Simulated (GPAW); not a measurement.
# Selenium (P3_121, 3 atoms a cell): one start, several treatments of the self-energy

Wanted: the gap of Selenium (P3_121, 3 atoms a cell) under several approximations, with cost.

Program: GPAW 26.7.0. Level of theory: PBE and many-body steps on it, plane waves. Results are calculated unless marked as measured.

**Experimental background.**

- Gap 1.68 eV: quasiparticle gap from dI/dV; STS; 78 K; film (ultrathin trigonal Se film on Te film) (“Selenium / Tellurium Two-Dimensional Structures: from Isovalent Se Dopants in Te to Atomically Thin Se Films”, 2023, arxiv:2307.02723).

- Gap 1.95 ± 0.04 eV: optical gap from Tauc plot, consistent with EQE derivative; UV-vis absorption; film (evaporated film annealed at 200 C for 2 min) (“Ultrathin high band gap solar cells with improved efficiencies from the world’s oldest photovoltaic material”, 2017, pmc:5613033).

This is a report of a sequence of runs, with most program output left out.

## Step 1: Starting point

Symmetry: P3_121, No. 152, trigonal system. The conventional cell has a = 4.366 Å, b = 4.366 Å, c = 4.954 Å, α = 90.00°, β = 90.00°, γ = 120.00°. Nearest to Se lie 2 Se at 2.37 Å.

As a file:

```cif
data_structure
_symmetry_space_group_name_H-M 'P3_121'
_symmetry_Int_Tables_number 152
_cell_length_a 4.3662
_cell_length_b 4.3662
_cell_length_c 4.9536
_cell_angle_alpha 90.000
_cell_angle_beta 90.000
_cell_angle_gamma 120.000
_cell_volume 81.78
loop_
_atom_site_label
_atom_site_type_symbol
_atom_site_symmetry_multiplicity
_atom_site_Wyckoff_symbol
_atom_site_fract_x
_atom_site_fract_y
_atom_site_fract_z
_atom_site_occupancy
Se1 Se 3 a 0.22540 0.00000 0.33333 1
```

The cell and positions come from the Crystallography Open Database and are kept as given unless a step says otherwise.

## Step 2: Empty states on the mesh, 3×3×4 mesh, 142 bands

This step: GPAW 26.7.0; DFT, PBE, plane waves, PAW.

The sums over transitions need many empty states on a uniform mesh; this step solves for them.

run.py reads:

```python
import json
import numpy as np
from gpaw.mpi import world
from gpaw import GPAW

calc = GPAW('gs.gpw').fixed_density(kpts={'size': (3, 3, 4), 'gamma': True},
    parallel={'domain': 1, 'band': 1},
    txt='nscf.txt')
calc.diagonalize_full_hamiltonian(nbands=142)
calc.write('full.gpw', mode='all')
res = {}
kpts = calc.get_ibz_k_points()
res['kpts'] = kpts
res['eigenvalues'] = [calc.get_eigenvalues(kpt=k) for k in range(len(kpts))]
res['n_electrons'] = calc.get_number_of_electrons()

if world.rank == 0:
    with open('result.json', 'w') as f:
        json.dump(res, f, default=lambda x: x.tolist())
```

On the command line:

```
$ mpirun -n 4 gpaw python run.py
```

The job ended after 25 s (4 MPI ranks of Arm Neoverse V1, shared host; peak memory 1.6 GiB).

This step gave:

```
gap                                                           : 1.240 eV
k of the valence top                                          : 0.3333, 0.3333, 0.5
k of the conduction bottom                                    : 0.3333, 0.3333, 0.5
least direct gap                                              : 1.240 eV
k points computed                                             : 14
lowest point of the top converged band, above the valence top : 71.4475 eV
```

On this mesh the gap is 1.240 eV.

## Step 3: G0W0, Godby-Needs plasmon pole

Now the one-shot GW correction: screening in the RPA, then the self-energy of the levels asked for.

This step: G0W0 with a vertex from the rALDA kernel on PBE, plane waves, PAW.

run.py reads:

```python
import json
import numpy as np
from gpaw.mpi import world
from gpaw.response.g0w0 import G0W0

gw = G0W0('full.gpw',
    filename='gw',
    kpts=[0, 13],
    bands=(7, 11),
    ecut=80,
    nbands=132,
    integrate_gamma='WS',
    ppa=True,
    xc='rALDA',
    fxc_mode=None,
    fxc_modes=['GWP', 'GWS', 'GWG'],
    do_GW_too=True)
gw.calculate()
res = {mode: {k: v for k, v in r.items() if k != 'sigma_eskwn'}
       for mode, r in gw.all_results.items()}

if world.rank == 0:
    with open('result.json', 'w') as f:
        json.dump(res, f, default=lambda x: x.tolist())
```

On the command line:

```
$ mpirun -n 4 gpaw python run.py
```

Run time: 3.5 min. Hardware: 4 MPI ranks; peak memory 3.2 GiB.

This step gave:

- gap with the vertex in the polarisability: 1.910 eV
- gap with the vertex in the self-energy: 1.997 eV
- gap with the vertex in both: 1.947 eV
- G0W0 gap on the points computed: 1.956 eV
- least direct G0W0 gap on the computed points: 1.956 eV
- Z at the valence top: 0.7760
- Z at the conduction bottom: 0.7825
- starting gap on the mesh: 1.240 eV
- k of the valence top: 0.3333, 0.3333, 0.5
- k of the conduction bottom: 0.3333, 0.3333, 0.5

The gap on the mesh goes from 1.24 eV to 1.96 eV, a correction of +0.72 eV.

## Step 4: G0W0 with rALDA vertex

run.py: that of step 3 with these lines changed.

```diff
@@ -9,4 +9,4 @@
     bands=(7, 11),
-    ecut=80,
-    nbands=132,
+    ecut=48,
+    nbands=61,
     integrate_gamma='WS',
@@ -14,5 +14,3 @@
     xc='rALDA',
-    fxc_mode=None,
-    fxc_modes=['GWP', 'GWS', 'GWG'],
-    do_GW_too=True)
+    fxc_mode='GWG')
 gw.calculate()
```

On the command line:

```
$ mpirun -n 4 gpaw python run.py
```

The job ended after 55 s (4 MPI ranks; peak memory 1.8 GiB; 3.6 min of CPU time).

This step gave:

| Property | Result |
| --- | --- |
| quasiparticle gap on the points computed | 1.912 eV |
| least direct quasiparticle gap on the computed points | 1.912 eV |
| Z at the valence top | 0.7865 |
| Z at the conduction bottom | 0.7941 |
| starting gap on the mesh | 1.240 eV |
| k of the valence top | 0.3333, 0.3333, 0.5 |
| k of the conduction bottom | 0.3333, 0.3333, 0.5 |

Against G0W0 in GPAW (3×3×4 mesh, 132 bands, screening to 80 eV, Godby-Needs plasmon pole), the gap moves by −0.043 eV.

## Step 5: The runs together

Times are wall times on 4 MPI ranks of Arm Neoverse V1, shared host, good to a factor of about two.

```
                           run   mesh  bands  screening cutoff (eV)  DFT gap (eV)  gap on the mesh (eV)  direct (eV)     time
G0W0, Godby-Needs plasmon pole  3×3×4    132                     80         1.240                 1.956        1.956  3.5 min
        G0W0 with rALDA vertex  3×3×4     61                     48         1.240                 1.912        1.912     55 s
```

## Step 6: Outcome

| Quantity | Value |
| --- | --- |
| G0W0, Godby-Needs plasmon pole | 1.956 eV |
| G0W0 with rALDA vertex | 1.912 eV |
| known limits | not at the basis limit; no spin-orbit coupling; coarse k mesh |

In words: G0W0 with rALDA vertex: −0.043 eV against G0W0, Godby-Needs plasmon pole, at other bands or cutoff, so not like for like. With the rALDA kernel as a vertex the gap is 1.91 eV (in the polarisability), 2.00 eV (in the self-energy) and 1.95 eV (in both), against 1.96 eV without. Against experiment, by G0W0, Godby-Needs plasmon pole: the gap of 1.96 eV lies +0.28 eV from the measured 1.68 eV (electronic, 78 K, 2023); the gap of 1.96 eV lies +0.01 eV from the measured 1.95 ± 0.04 eV (optical, 2017). An exciton line or allowed optical edge lies below the quasiparticle gap by the binding energy; a forbidden edge can push the onset above it. These are gaps on the mesh, at modest bands and cutoff. The calculation has static nuclei and no excitons; a measured gap holds zero-point and thermal motion, which mostly lowers it. Bands and cutoff are finite, so the gap is not at the basis limit. The miss can reach some tenths of an eV and take either sign; the mesh is an error of its own. These stock PAW sets were not made for GW; the filled d or f shell of Se lies in the frozen core, which bears on start and correction. In the G0W0 runs levels were corrected at 2 k points alone, so a gap called «on the mesh» is the least over those, and an edge elsewhere would be missed. The 3×3×4 mesh is coarse for this cell, which bears on the long-range parts of exchange and screening. The many-body steps are scalar-relativistic: spin-orbit coupling is not in them.

[Paths, hosts, dates, memory and timing lines, banners, echoed tables and standing remarks are left out of the program output.]

[Logs are printed without paths, hosts, clocks, repeated set-up lines and the standing remarks that a program may print on its own settings, such as how far it seeks lower states.]

[Runs of the session that timed out or met a known fault of the program may be left out.]

[Hosts, paths, dates, database ids (printed as entryN), source tags and the programs' standing remarks are cut or masked in the printed files.]
